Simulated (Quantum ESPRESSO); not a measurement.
# Magnetic state of MnH2O2 (Pyrochroite) from several starts

Does MnH2O2 (Pyrochroite) prefer parallel or opposed moments, or none?

Main program and level: Quantum ESPRESSO 7.5; PBE with U = 4 eV on Mn d (ortho-atomic projectors); plane waves with GBRV 1.5 PBE potentials, no spin-orbit coupling.

## 1. The structure

It takes space group P-3m1 (No. 164, trigonal). Conventional cell: a = 3.250 Å, b = 3.250 Å, c = 4.480 Å, α = 90.00°, β = 90.00°, γ = 120.00°. Mn has 6 O at 2.13 Å nearest. H has 1 O at 0.99 Å nearest. O has 1 H at 0.99 Å and 3 Mn at 2.13 Å nearest. Farther neighbours and most contacts between anions are not listed.

The cell comes from the Crystallography Open Database.

## 2. Start 1: ferro +

The signs are those of the starting moments on the seeded atoms, the atoms that are given a moment.

Input file pw.in:

```
&CONTROL
  calculation = 'scf'
  prefix = 'pwscf'
  outdir = './tmp'
  pseudo_dir = './pseudo'
  disk_io = 'nowf'
/
&SYSTEM
  ibrav = 0
  celldm(1) = 8
  nat = 5
  ntyp = 3
  ecutwfc = 40
  ecutrho = 280
  nbnd = 25
  occupations = 'smearing'
  smearing = 'fd'
  degauss = 0.00367493
  nspin = 2
  starting_magnetization(1) = 0.3
  starting_magnetization(2) = 0
  starting_magnetization(3) = 0
/
&ELECTRONS
  conv_thr = 1d-08
  electron_maxstep = 150
  mixing_beta = 0.3
/
ATOMIC_SPECIES
Mn     54.9380 mn_pbe_v1.5.uspp.F.UPF
H       1.0080 h_pbe_v1.4.uspp.F.UPF
O      15.9990 o_pbe_v1.2.uspp.F.UPF
CELL_PARAMETERS alat
   0.7677012381292    0.0000000000000    0.0000000000000
  -0.3838506190646    0.6648487747368    0.0000000000000
   0.0000000000000    0.0000000000000    1.0582466297904
ATOMIC_POSITIONS crystal
Mn      0.0000000000    0.0000000000    0.0000000000
H       0.3333333333    0.6666666667    0.4460000000
H       0.6666666667    0.3333333333    0.5540000000
O       0.3333333333    0.6666666667    0.2260000000
O       0.6666666667    0.3333333333    0.7740000000
K_POINTS automatic
8 8 8 0 0 0
HUBBARD {ortho-atomic}
U Mn-3d 4.0000
```

Run with:

```console
$ OMP_NUM_THREADS=1 mpirun -n 4 pw.x -nk 4 -in pw.in > pw.out
```

Log:

```text
Program PWSCF v.7.5 starts

     Message from routine setup:
     using ibrav=0 with symmetry is DISCOURAGED, use correct ibrav instead

     K-points division:     npool     =       4
     Subspace diagonalization in iterative solution of the eigenvalue problem:

     G-vector sticks info
     --------------------
     sticks:   dense  smooth     PW     G-vecs:    dense   smooth      PW
     Sum         733     421    121                21873     9455    1639

     Using Slab Decomposition

     bravais-lattice index     =            0
     lattice parameter (alat)  =       8.0000  a.u.
     unit-cell volume          =     276.5489 (a.u.)^3
     number of atoms/cell      =            5
     number of atomic types    =            3
     number of electrons       =        29.00
     number of Kohn-Sham states=           25
     kinetic-energy cutoff     =      40.0000  Ry
     charge density cutoff     =     280.0000  Ry
     scf convergence threshold =      1.0E-08
     mixing beta               =       0.3000
     number of iterations used =            8  plain     mixing
     Exchange-correlation= SLA  PW   PBE  PBE
                           (   1   4   3   4   0   0   0)
     Hubbard projectors: ortho-atomic
     Hubbard parameters of DFT+U (Dudarev formulation) in eV:
     U(Mn-3d) =  4.0000

     Internal variables: lda_plus_u =T, lda_plus_u_kind = 0

     Internal variables: orbital_resolved =F, hub_pot_fix =F, apply_U = F

     celldm(1)=   8.000000  celldm(2)=   0.000000  celldm(3)=   0.000000
     celldm(4)=   0.000000  celldm(5)=   0.000000  celldm(6)=   0.000000

     crystal axes: (cart. coord. in units of alat)
               a(1) = (   0.767701   0.000000   0.000000 )
               a(2) = (  -0.383851   0.664849   0.000000 )
               a(3) = (   0.000000   0.000000   1.058247 )

     reciprocal axes: (cart. coord. in units 2 pi/alat)
               b(1) = (  1.302590  0.752051 -0.000000 )
               b(2) = (  0.000000  1.504101  0.000000 )
               b(3) = (  0.000000 -0.000000  0.944959 )

     PseudoPot. # 1 for Mn read from file:
     mn_pbe_v1.5.uspp.F.UPF
     Pseudo is Ultrasoft + core correction, Zval = 15.0
     Generated by new atomic code, or converted to UPF format
     Using radial grid of  859 points,  6 beta functions with:
                l(1) =   0
                l(2) =   0
                l(3) =   1
                l(4) =   1
                l(5) =   2
                l(6) =   2
     Q(r) pseudized with  8 coefficients,  rinner =    0.950   0.950   0.950
                                                       0.950   0.950

     PseudoPot. # 2 for H  read from file:
     h_pbe_v1.4.uspp.F.UPF
     Pseudo is Ultrasoft, Zval =  1.0
     Generated by new atomic code, or converted to UPF format
     Using radial grid of  615 points,  2 beta functions with:
                l(1) =   0
                l(2) =   0
     Q(r) pseudized with  8 coefficients,  rinner =    0.700

     PseudoPot. # 3 for O  read from file:
     o_pbe_v1.2.uspp.F.UPF
     Pseudo is Ultrasoft + core correction, Zval =  6.0
     Generated by new atomic code, or converted to UPF format
     Using radial grid of  737 points,  5 beta functions with:
                l(1) =   0
                l(2) =   0
                l(3) =   1
                l(4) =   1
                l(5) =   2
     Q(r) pseudized with  8 coefficients,  rinner =    0.900   0.900   0.900
                                                       0.900   0.900

     atomic species   valence    mass     pseudopotential
     Mn               15.00    54.93800     Mn( 1.00)
     H                 1.00     1.00800     H ( 1.00)
     O                 6.00    15.99900     O ( 1.00)

     Starting magnetic structure
     atomic species   magnetization
     Mn              0.300
     H               0.000
     O               0.000

     12 Sym. Ops., with inversion, found

   Cartesian axes

     site n.     atom                  positions (alat units)
         1        Mn     tau(   1) = (   0.0000000   0.0000000   0.0000000  )
         2        H      tau(   2) = (  -0.0000000   0.4432325   0.4719780  )
         3        H      tau(   3) = (   0.3838506   0.2216163   0.5862686  )
         4        O      tau(   4) = (  -0.0000000   0.4432325   0.2391637  )
         5        O      tau(   5) = (   0.3838506   0.2216163   0.8190829  )

     number of k points=    65  Fermi-Dirac smearing, width (Ry)=  0.0037
                       cart. coord. in units 2pi/alat
        k(    1) = (   0.0000000   0.0000000   0.0000000), wk =   0.0019531
        k(    2) = (   0.0000000   0.0000000   0.1181199), wk =   0.0039062
        k(    3) = (   0.0000000   0.0000000   0.2362398), wk =   0.0039062
        k(    4) = (   0.0000000   0.0000000   0.3543597), wk =   0.0039062
        k(    5) = (   0.0000000   0.0000000  -0.4724797), wk =   0.0019531
        [... 60 further k-points ...]

     Dense  grid:    21873 G-vectors     FFT dimensions: (  36,  36,  45)

     Smooth grid:     9455 G-vectors     FFT dimensions: (  25,  25,  36)

     Check: negative core charge=   -0.000035
     Generating pointlists ...
     new r_m :   0.2078 (alat units)  1.6620 (a.u.) for type    1
     new r_m :   0.0960 (alat units)  0.7683 (a.u.) for type    2
     new r_m :   0.0960 (alat units)  0.7683 (a.u.) for type    3

     Initial potential from superposition of free atoms

     starting charge      28.4999, renormalised to      29.0000

     STARTING HUBBARD OCCUPATIONS:

     =================== HUBBARD OCCUPATIONS ===================
     ------------------------ ATOM    1 ------------------------
     Tr[ns(  1)] (up, down, total) =   5.00000  0.00000  5.00000
     Atomic magnetic moment for atom   1 =   5.00000
     [... lines left out ...]
     Number of occupied Hubbard levels =    5.0000

     Atomic wfc used for Hubbard projectors are orthogonalized

     Starting wfcs are   23 randomized atomic wfcs +    2 random wfcs

     Self-consistent Calculation

     iteration #  1     ecut=    40.00 Ry     beta= 0.30
     Davidson diagonalization with overlap
     ethr =  1.00E-02,  avg # of iterations =  5.2

     =================== HUBBARD OCCUPATIONS ===================
     ------------------------ ATOM    1 ------------------------
     Tr[ns(  1)] (up, down, total) =   4.94372  0.15005  5.09377
     Atomic magnetic moment for atom   1 =   4.79367
     [... lines left out ...]
     Number of occupied Hubbard levels =    5.0938

     total energy              =    -278.09359315 Ry
     estimated scf accuracy    <       0.65274593 Ry

     total magnetization       =     5.00 Bohr mag/cell
     absolute magnetization    =     5.00 Bohr mag/cell

     iteration #  2     ecut=    40.00 Ry     beta= 0.30
     Davidson diagonalization with overlap
     ethr =  2.25E-03,  avg # of iterations =  1.7

     total energy              =    -278.18718391 Ry
     estimated scf accuracy    <       0.04697605 Ry

     total magnetization       =     5.00 Bohr mag/cell
     absolute magnetization    =     5.00 Bohr mag/cell

     iteration #  3     ecut=    40.00 Ry     beta= 0.30
     Davidson diagonalization with overlap
     ethr =  1.62E-04,  avg # of iterations =  1.6

     negative rho (up, down):  0.000E+00 5.409E-04

     total energy              =    -278.19467618 Ry
     estimated scf accuracy    <       0.01742906 Ry

     total magnetization       =     5.00 Bohr mag/cell
     absolute magnetization    =     5.00 Bohr mag/cell

     [... further iterations left out ...]

     iteration #  7     ecut=    40.00 Ry     beta= 0.30
     Davidson diagonalization with overlap
     ethr =  3.63E-08,  avg # of iterations =  2.0

     negative rho (up, down):  0.000E+00 6.398E-04

     total energy              =    -278.19552007 Ry
     estimated scf accuracy    <       0.00000057 Ry

     total magnetization       =     5.00 Bohr mag/cell
     absolute magnetization    =     5.00 Bohr mag/cell

     iteration #  8     ecut=    40.00 Ry     beta= 0.30
     Davidson diagonalization with overlap
     ethr =  1.95E-09,  avg # of iterations =  2.0

     negative rho (up, down):  0.000E+00 6.399E-04

     total energy              =    -278.19552050 Ry
     estimated scf accuracy    <       0.00000042 Ry

     total magnetization       =     5.00 Bohr mag/cell
     absolute magnetization    =     5.00 Bohr mag/cell

     iteration #  9     ecut=    40.00 Ry     beta= 0.30
     Davidson diagonalization with overlap
     ethr =  1.44E-09,  avg # of iterations =  2.0

     negative rho (up, down):  0.000E+00 6.394E-04

     total energy              =    -278.19552076 Ry
     estimated scf accuracy    <       0.00000006 Ry

     total magnetization       =     5.00 Bohr mag/cell
     absolute magnetization    =     5.00 Bohr mag/cell

     iteration # 10     ecut=    40.00 Ry     beta= 0.30
     Davidson diagonalization with overlap
     ethr =  2.13E-10,  avg # of iterations =  2.0

     negative rho (up, down):  0.000E+00 6.392E-04

     Magnetic moment per site  (integrated on atomic sphere of radius R)
     atom   1 (R=0.208)  charge= 12.4241  magn=  4.2077
     atom   2 (R=0.096)  charge=  0.4027  magn=  0.0043
     atom   3 (R=0.096)  charge=  0.4027  magn=  0.0043
     atom   4 (R=0.096)  charge=  2.0183  magn=  0.0367
     atom   5 (R=0.096)  charge=  2.0183  magn=  0.0367

     End of self-consistent calculation

     =================== HUBBARD OCCUPATIONS ===================
     ------------------------ ATOM    1 ------------------------
     Tr[ns(  1)] (up, down, total) =   4.97320  0.24784  5.22104
     Atomic magnetic moment for atom   1 =   4.72536
     [... lines left out ...]
     Number of occupied Hubbard levels =    5.2210

     Number of k-points >= 100: set verbosity='high' to print the bands.

     the Fermi energy is     8.6950 ev

!    total energy              =    -278.19552093 Ry
     estimated scf accuracy    <          6.5E-09 Ry
     smearing contrib. (-TS)   =      -0.00000000 Ry
     internal energy E=F+TS    =    -278.19552093 Ry

     The total energy is F=E-TS. E is the sum of the following terms:
     one-electron contribution =    -171.55971120 Ry
     hartree contribution      =      98.59885060 Ry
     xc contribution           =     -43.05429950 Ry
     ewald contribution        =    -162.21786524 Ry
     Hubbard energy            =       0.03750442 Ry

     total magnetization       =     5.00 Bohr mag/cell
     absolute magnetization    =     5.00 Bohr mag/cell

     convergence has been achieved in  10 iterations

=------------------------------------------------------------------------------=
   JOB DONE.
=------------------------------------------------------------------------------=
```

The job ended after 11 s (4 MPI ranks of Intel Xeon Platinum 8375C at 2.90GHz (Ice Lake), shared host; peak memory 0.41 GiB; 41 s of CPU time).

Spin moment in the atom's sphere by atom:

```tsv
atom	spin moment in the atom's sphere (μB)
Mn1	4.21
H2	0.00
H3	0.00
O4	0.04
O5	0.04
```

Numbers from this step:

* smearing term TS: 6.40e-9 eV
* magnetization: 5 μB
* absolute magnetization: 5 μB
* final state: ferromagnetic

[end of part 1 of 3]

[Logs and program files are shortened in this print: banners, set-up blocks, solver, clock and traceback lines can be left out without a mark of their own.]

[Logs are printed without paths, hosts, clocks, repeated set-up lines and the standing remarks that a program may print on its own settings, such as how far it seeks lower states.]

[Hosts, paths, dates, database ids (printed as entryN), source tags and the programs' standing remarks are cut or masked in the printed files.]

[Where a cell is said to come from a database of computed structures, the database is the Materials Project.]
